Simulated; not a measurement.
# The (111) face of fcc Al (4-atom slab): surface electronic structure, part 2 of 2

Wanted: the bands by layer, the work function or ionisation potential, and valence spectra of the (111) face of fcc Al (4-atom slab).

Measurements to set the runs against:
- Work function, clean Al(111): 4.24 eV (quoted literature experimental value). Quoted in “Microstructure, Corrosion and Mechanical Properties of TiC Particles/Al-5Mg Composite Fillers for Tungsten Arc Welding of 5083 Aluminum Alloy”, 2019, pmc:6766326.

DFT, PBEsol, plane-wave PAW, scalar-relativistic; PAW set soft_1.

So far, work function, upper face (eV): step 2 (relaxation) 4.08.

## Step 3: Bands by layer (continued)

Sums over each group's atoms; a table of it gives point samples, which can step over narrow peaks. Table of DOS of the group by E, zero at the Fermi level; 7 of 8 lines; values in states/eV:

| E (eV) | layer 2: Al 3p | layer 3: Al 3p | layer 1: Al 3p | other layers: Al 3p | layer 1: Al 3s | other layers: Al 3s | layer 2: Al 3s |
| --- | --- | --- | --- | --- | --- | --- | --- |
| -11.5 | 0 | 0 | 0 | 0 | 0 | 0 | 0 |
| -11.0 | 4.3e-4 | 4.3e-4 | 8.4e-4 | 8.4e-4 | 0.00167 | 0.00167 | 0.00425 |
| -10.5 | 0.0247 | 0.0247 | 0.0222 | 0.0222 | 0.0278 | 0.0278 | 0.0742 |
| -10.0 | 0.0502 | 0.0502 | 0.0280 | 0.0280 | 0.0220 | 0.0220 | 0.0576 |
| -9.5 | 0.102 | 0.102 | 0.0450 | 0.0450 | 0.0649 | 0.0649 | 0.0642 |
| -9.0 | 0.103 | 0.103 | 0.0612 | 0.0612 | 0.0535 | 0.0535 | 0.0563 |
| -8.5 | 0.112 | 0.112 | 0.0692 | 0.0692 | 0.0441 | 0.0441 | 0.0588 |
| -8.0 | 0.175 | 0.175 | 0.0856 | 0.0856 | 0.0810 | 0.0810 | 0.0731 |
| -7.5 | 0.168 | 0.168 | 0.101 | 0.101 | 0.0994 | 0.0994 | 0.0576 |
| -7.0 | 0.212 | 0.212 | 0.142 | 0.142 | 0.102 | 0.102 | 0.0807 |
| -6.5 | 0.168 | 0.168 | 0.114 | 0.114 | 0.0852 | 0.0852 | 0.0595 |
| -6.0 | 0.212 | 0.212 | 0.161 | 0.161 | 0.106 | 0.106 | 0.0838 |
| -5.5 | 0.159 | 0.159 | 0.163 | 0.163 | 0.121 | 0.121 | 0.103 |
| -5.0 | 0.207 | 0.207 | 0.198 | 0.198 | 0.127 | 0.127 | 0.114 |
| -4.5 | 0.186 | 0.186 | 0.220 | 0.220 | 0.131 | 0.131 | 0.0886 |
| -4.0 | 0.228 | 0.228 | 0.203 | 0.203 | 0.102 | 0.102 | 0.107 |
| -3.5 | 0.205 | 0.205 | 0.213 | 0.213 | 0.101 | 0.101 | 0.0717 |
| -3.0 | 0.310 | 0.310 | 0.311 | 0.311 | 0.110 | 0.110 | 0.0988 |
| -2.5 | 0.267 | 0.267 | 0.309 | 0.309 | 0.0951 | 0.0951 | 0.0806 |
| -2.0 | 0.193 | 0.193 | 0.270 | 0.270 | 0.0631 | 0.0631 | 0.0674 |
| -1.5 | 0.300 | 0.300 | 0.308 | 0.308 | 0.138 | 0.138 | 0.0895 |
| -1.0 | 0.242 | 0.242 | 0.266 | 0.266 | 0.176 | 0.176 | 0.110 |
| -0.5 | 0.204 | 0.204 | 0.270 | 0.270 | 0.115 | 0.115 | 0.117 |
| 0.0 | 0.276 | 0.276 | 0.387 | 0.387 | 0.169 | 0.169 | 0.175 |
| 0.5 | 0.235 | 0.235 | 0.284 | 0.284 | 0.0947 | 0.0947 | 0.112 |
| 1.0 | 0.320 | 0.320 | 0.423 | 0.423 | 0.120 | 0.120 | 0.127 |
| 1.5 | 0.296 | 0.296 | 0.327 | 0.327 | 0.173 | 0.173 | 0.158 |
| 2.0 | 0.221 | 0.221 | 0.350 | 0.350 | 0.0985 | 0.0985 | 0.121 |
| 2.5 | 0.306 | 0.306 | 0.452 | 0.452 | 0.131 | 0.131 | 0.155 |
| 3.0 | 0.371 | 0.371 | 0.424 | 0.424 | 0.104 | 0.104 | 0.106 |
| 3.5 | 0.346 | 0.346 | 0.395 | 0.395 | 0.0869 | 0.0869 | 0.175 |

This run's widths, added to any smearing of the DOS itself: Gaussian 0.35 eV, Lorentzian 0.2 eV plus 0.05 an eV of depth. Intensity against binding energy, zero at the Fermi level; values in % of the maximum within 13 eV:

```
binding energy (eV)  21.2 eV  100 eV  1486.7 eV  5414.7 eV  8047.8 eV
               -1.0     4.04    4.10       4.03       3.99       3.99
               -0.5     9.30    9.37       9.29       9.24       9.23
                0.0     66.3    66.4       66.4       66.2       66.2
                0.5     94.4    96.5       94.1       93.3       93.2
                1.0     99.4    97.5       99.5       99.6       99.6
                1.5     89.9    95.8       88.8       86.8       86.5
                2.0     74.0    87.0       71.9       68.2       67.7
                2.5     82.3    95.9       80.0       76.0       75.5
                3.0     86.2    96.0       84.5       81.3       81.0
                3.5     80.1    83.7       79.4       78.0       77.8
                4.0     83.6    82.4       83.9       83.7       83.7
                4.5     83.1    79.2       83.7       84.3       84.4
                5.0     85.2    78.8       86.2       87.5       87.6
                5.5     81.4    74.2       82.5       84.0       84.2
                6.0     69.8    65.3       70.4       71.1       71.2
                6.5     61.4    58.3       61.8       62.1       62.2
                7.0     61.7    57.9       62.2       62.7       62.7
                7.5     58.9    54.0       59.6       60.3       60.4
                8.0     53.1    48.0       53.9       54.8       54.9
                8.5     45.0    40.1       45.8       46.7       46.8
                9.0     43.0    36.7       44.1       45.4       45.5
                9.5     39.8    32.2       41.3       43.0       43.2
               10.0     31.1    23.6       32.6       34.4       34.6
               10.5     23.3    16.5       24.7       26.4       26.6
               11.0     11.8    8.32       12.5       13.4       13.5
               11.5        -    4.05       5.63       5.94       5.98
               12.0        -    2.55       3.35       3.50       3.52
               12.5        -    1.84       2.33       2.43       2.44
```

Maxima picked by a test of local sharpness, so broad peaks and shoulders can be missing; peaks within 0.45 eV of a curve's cut are left out. Valence peaks, by row:

| photon energy (eV) | binding energy (eV) | height (% of the maximum within 13 eV) | main shell | its share (%) |
| --- | --- | --- | --- | --- |
| 21.2 | 7.05 | 61.87 | Al 3s | 82.15 |
| 21.2 | 5.2 | 88.06 | Al 3s | 83.14 |
| 21.2 | 4.25 | 85.79 | Al 3s | 81.03 |
| 21.2 | 2.9 | 86.65 | Al 3s | 74.51 |
| 21.2 | 0.95 | 100 | Al 3s | 80.84 |
| 21.2 | 0.3 | 97.57 | Al 3s | 78.93 |
| 100 | 7 | 57.96 | Al 3p | 53.31 |
| 100 | 5.2 | 81.12 | Al 3p | 52.12 |
| 100 | 4.2 | 83.34 | Al 3p | 56.05 |
| 100 | 2.8 | 97.86 | Al 3p | 65.37 |
| 100 | 1.6 | 96.86 | Al 3p | 63.07 |
| 100 | 0.9 | 98.9 | Al 3p | 56.52 |
| 100 | 0.3 | 100 | Al 3p | 59.51 |
| 1487 | 7.05 | 62.36 | Al 3s | 87.91 |
| 1487 | 5.2 | 89.19 | Al 3s | 88.71 |
| 1487 | 4.25 | 86.22 | Al 3s | 87.21 |
| 1487 | 2.9 | 84.76 | Al 3s | 82.36 |
| 1487 | 0.95 | 100 | Al 3s | 87.05 |
| 1487 | 0.3 | 97.34 | Al 3s | 85.75 |
| 5415 | 7.05 | 62.86 | Al 3s | 97.07 |
| 5415 | 5.2 | 90.55 | Al 3s | 97.29 |
| 5415 | 4.3 | 86.45 | Al 3s | 96.92 |
| 5415 | 2.95 | 81.45 | Al 3s | 95.57 |
| 5415 | 0.95 | 100 | Al 3s | 96.84 |
| 5415 | 0.3 | 96.38 | Al 3s | 96.49 |
| 8048 | 7.05 | 62.91 | Al 3s | 98.12 |
| 8048 | 5.2 | 90.71 | Al 3s | 98.27 |
| 8048 | 4.3 | 86.48 | Al 3s | 98.03 |
| 8048 | 2.95 | 81.08 | Al 3s | 97.15 |
| 8048 | 0.95 | 100 | Al 3s | 97.98 |
| 8048 | 0.3 | 96.28 | Al 3s | 97.75 |

From the Fermi level. The planar mean, electrostatic potential by z:

| z (Å) | planar mean, electrostatic potential (eV) |
| --- | --- |
| 0.0 | 4.09 |
| 0.5 | 4.09 |
| 1.0 | 4.09 |
| 1.5 | 4.09 |
| 2.0 | 4.09 |
| 2.5 | 4.09 |
| 3.0 | 4.09 |
| 3.5 | 4.08 |
| 4.0 | 4.06 |
| 4.5 | 3.99 |
| 5.0 | 3.75 |
| 5.5 | 2.92 |
| 6.0 | 0.230 |
| 6.5 | -5.45 |
| 7.0 | -5.43 |
| 7.5 | -5.85 |
| 8.0 | -1.27 |
| 8.5 | -2.44 |
| 9.0 | -6.11 |
| 9.5 | -5.83 |
| 10.0 | -4.43 |
| 10.5 | -0.381 |
| 11.0 | -4.28 |
| 11.5 | -5.87 |
| 12.0 | -6.12 |
| 12.5 | -2.62 |
| 13.0 | -1.14 |
| 13.5 | -5.78 |
| 14.0 | -5.43 |
| 14.5 | -5.55 |
| 15.0 | 0.0715 |
| 15.5 | 2.88 |
| 16.0 | 3.74 |
| 16.5 | 3.99 |
| 17.0 | 4.06 |
| 17.5 | 4.08 |
| 18.0 | 4.09 |
| 18.5 | 4.09 |
| 19.0 | 4.09 |
| 19.5 | 4.09 |
| 20.0 | 4.09 |
| 20.5 | 4.09 |

The intensity has structure finer than the step of the table below, so its rows give means over 0.5 eV, whole bins alone (the curve runs from -12.6 to 1.43 eV). Peaks (eV: height): Al K-beta -2.67: 100.0; Al K-beta, E along x -2.77: 100; Al K-beta, E along y -2.77: 100; Al K-beta, E along z -1.38: 103; Al L2,3 -5.28: 82.9, -0.97: 94.6, -0.17: 99.5.

Shapes are the site's partial DOS without matrix elements, which overweights lines from ligand s bands. Intensity against emission energy less the core level's binding energy, zero at the Fermi level; means over each step; values in % of the unpolarised maximum:

```csv
emission energy less the core level's binding energy (eV),Al K-beta,"Al K-beta, E along x","Al K-beta, E along y","Al K-beta, E along z","Al L2,3"
-12.0,2.57,2.69,2.69,2.35,2.10
-11.5,3.67,3.81,3.81,3.40,3.86
-11.0,6.05,6.23,6.23,5.69,10.6
-10.5,10.6,11.1,11.1,9.65,23.2
-10.0,16.9,17.6,17.6,15.4,30.0
-9.5,24.0,24.7,24.7,22.8,37.9
-9.0,29.9,31.6,31.6,26.6,39.4
-8.5,34.8,37.4,37.4,29.6,39.6
-8.0,41.1,43.0,43.0,37.3,47.3
-7.5,46.9,48.6,48.6,43.5,52.3
-7.0,50.8,54.2,54.2,44.1,53.8
-6.5,53.3,58.2,58.2,43.3,52.3
-6.0,57.1,62.9,62.9,45.7,60.7
-5.5,62.2,68.1,68.1,50.3,73.8
-5.0,66.9,74.5,74.5,51.6,76.6
-4.5,70.2,79.3,79.3,52.0,72.8
-4.0,76.1,86.8,86.8,54.5,72.5
-3.5,82.7,89.0,89.0,69.9,66.1
-3.0,95.8,97.2,97.2,93.0,69.6
-2.5,99.2,98.3,98.3,101,63.9
-2.0,94.4,91.5,91.5,100,55.4
-1.5,91.2,85.7,85.7,102,75.0
-1.0,85.8,77.8,77.8,102,88.5
-0.5,85.6,79.3,79.3,96.9,84.1
0.0,57.3,51.4,51.4,64.7,59.2
0.5,16.5,14.9,14.9,18.3,2.03
1.0,7.20,6.74,6.74,7.79,0.877
```

Shapes are the site's partial DOS without matrix elements, which overweights lines from ligand s bands. Emission peaks, by row:

| line | energy (eV) | height (%) |
| --- | --- | --- |
| Al K-beta | -5.1 | 67.33 |
| Al K-beta | -2.65 | 100 |
| Al K-beta | -1.7 | 94.99 |
| Al K-beta | -0.8 | 86.97 |
| Al K-beta, E along x | -5.1 | 74.92 |
| Al K-beta, E along x | -2.75 | 100.1 |
| Al K-beta, E along x | -1.7 | 92.29 |
| Al K-beta, E along x | -0.5 | 80.08 |
| Al K-beta, E along y | -5.1 | 74.92 |
| Al K-beta, E along y | -2.75 | 100.1 |
| Al K-beta, E along y | -1.7 | 92.29 |
| Al K-beta, E along y | -0.5 | 80.08 |
| Al K-beta, E along z | -7.15 | 44.42 |
| Al K-beta, E along z | -5.2 | 52.47 |
| Al K-beta, E along z | -2.45 | 101.5 |
| Al K-beta, E along z | -1.4 | 103.3 |
| Al K-beta, E along z | -0.9 | 102 |
| Al L2,3 | -9.3 | 39.96 |
| Al L2,3 | -7.65 | 52.42 |
| Al L2,3 | -7.1 | 55.38 |
| Al L2,3 | -5.25 | 83.11 |
| Al L2,3 | -4.3 | 76.97 |
| Al L2,3 | -2.85 | 70.41 |
| Al L2,3 | -0.95 | 94.59 |
| Al L2,3 | -0.2 | 100 |

The spectra weight each projected shell by its atomic cross section (Dirac–Hartree–Slater) and angular factor, for linear light with the analyser at 10° from the polarisation. Broadening, on top of any smearing of the DOS itself: a Gaussian of 0.35 eV and a Lorentzian of 0.2 eV plus 0.05 times the binding energy (full widths), Fermi edge at 77 K. Each atom is damped by exp[−depth/(λ cos θ)], θ = 45° from the normal, λ from the universal curve. Curves are cut 10 eV under the photon energy, above any shell that the free atom's threshold puts out of reach, or at the lower edge of the window: 11.2 eV at 21.2 eV, 12.6 eV at 100 eV, 12.6 eV at 1486.7 eV, 12.6 eV at 5414.7 eV and 12.6 eV at 8047.8 eV. Dipole terms alone, which is rough above 3 keV; no background, satellites or final-state effects.

Share of each shell in the spectrum's area (%), by photon energy:

```csv
shell,21.2 eV,100 eV,1486.7 eV,5414.7 eV,8047.8 eV
Al 3s,80.6,43.6,86.9,96.8,98.0
Al 3p,19.4,56.4,13.1,3.2,2.0
```

Regions along c: top from 12.3 to 18.0 Å, middle from 8.8 to 12.2 Å.

States with weight above 0.08 nearest the zero at K of the zone, within the window kept, -8.0 to 2.4 eV (levels that the program groups as degenerate share a row):

```csv
E (eV),"weight, total","weight, top","weight, middle"
-3.05,1.00,0.18,0.63
-2.95,2.00,0.40,1.19
-2.12,2.00,0.83,0.32
-2.01,1.00,0.34,0.31
-0.58,2.00,0.67,0.66
0.42,1.00,0.35,0.30
1.92,1.00,0.38,0.23
2.17,2.00,0.59,0.79
```

States with weight above 0.08 nearest the zero at Γ of the zone, within the window kept, -8.0 to 2.4 eV (levels that the program groups as degenerate share a row):

```
E (eV)  weight, total  weight, top  weight, middle
 -5.80           1.00         0.32            0.36
 -3.34           1.00         0.38            0.23
 -0.44           1.00         0.35            0.29
  2.16           1.00         0.38            0.19
```

States with weight above 0.08 nearest the zero at M of the zone, within the window kept, -8.0 to 2.4 eV (levels that the program groups as degenerate share a row):

```
E (eV)  weight, total  weight, top  weight, middle
 -4.91           1.00         0.19            0.61
 -4.86           1.00         0.20            0.59
 -3.94           1.00         0.42            0.15
 -3.93           1.00         0.37            0.25
 -2.48           1.00         0.32            0.35
 -1.90           1.00         0.34            0.32
 -0.04           1.00         0.35            0.30
  0.15           1.00         0.29            0.40
  2.12           1.00         0.38            0.24
```

The largest force component on a free atom is 0.010 eV/Å, so the atoms are at rest for these settings too. At the Fermi level the DOS is 2.22 states/eV a cell, and on the broadened curves Al 3p holds 61 % of the total there.

## Step 4: Outcome

| Quantity | Value |
| --- | --- |
| work function | 4.09 eV |

**Reading.** The Fermi level of the (111) face of fcc Al (4-atom slab) lies 4.09 eV below the vacuum. At 21.2 eV the valence spectrum has its highest listed peaks within 10.8 eV at 0.3 eV (Al 3s), 0.9 eV (Al 3s), 2.9 eV (Al 3s), 4.2 eV (Al 3s) and 5.2 eV (Al 3s). At 1486.7 eV the valence spectrum has its highest listed peaks within 12.2 eV at 0.3 eV (Al 3s), 0.9 eV (Al 3s), 2.9 eV (Al 3s), 4.2 eV (Al 3s) and 5.2 eV (Al 3s). The shell named is the one with most of the intensity, cross sections included, not always the one with most states there. In the main run, from 1486.7 eV towards hard X-rays the Al 3s share grows by 11 points, as its cross section falls more slowly with photon energy than those of the shells it gains on. Against experiment, the work function is 4.09 eV here and 4.24 eV measured (quoted in “Microstructure, Corrosion and Mechanical Properties of TiC Particles/Al-5Mg Composite Fillers for Tungsten Arc Welding of 5083 Aluminum Alloy”, 2019, pmc:6766326), 0.15 eV lower in the calculation. Small or evenly spaced maxima in the DOS and spectra can be ripples of the k-mesh or the slab's few quantum-well levels. The slab's own atoms span 7.0 Å, so bulk bands appear as a few quantum-well levels, and states of the two faces can mix.

What the underlying runs cost (PBEsol, Al, 4 atoms, cutoff 420 eV), all on 4 threads of Arm Neoverse V1, shared host:

| run | k-mesh | wall time |
| --- | --- | --- |
| relaxation of atoms | 12×12×1 | 1.9 s |
| SCF, states at listed k-points and DOS | 18×18×1 | 3.4 s |

[Logs are printed without paths, hosts, clocks, repeated set-up lines and the standing remarks that a program may print on its own settings, such as how far it seeks lower states.]

[Hosts, paths, dates, database ids (printed as entryN), source tags and the programs' standing remarks are cut or masked in the printed files.]

[Maps of the electrostatic potential energy from the program leave out the sawtooth potential of an applied field or a dipole correction, so their vacuum need not be flat; work functions include it.]
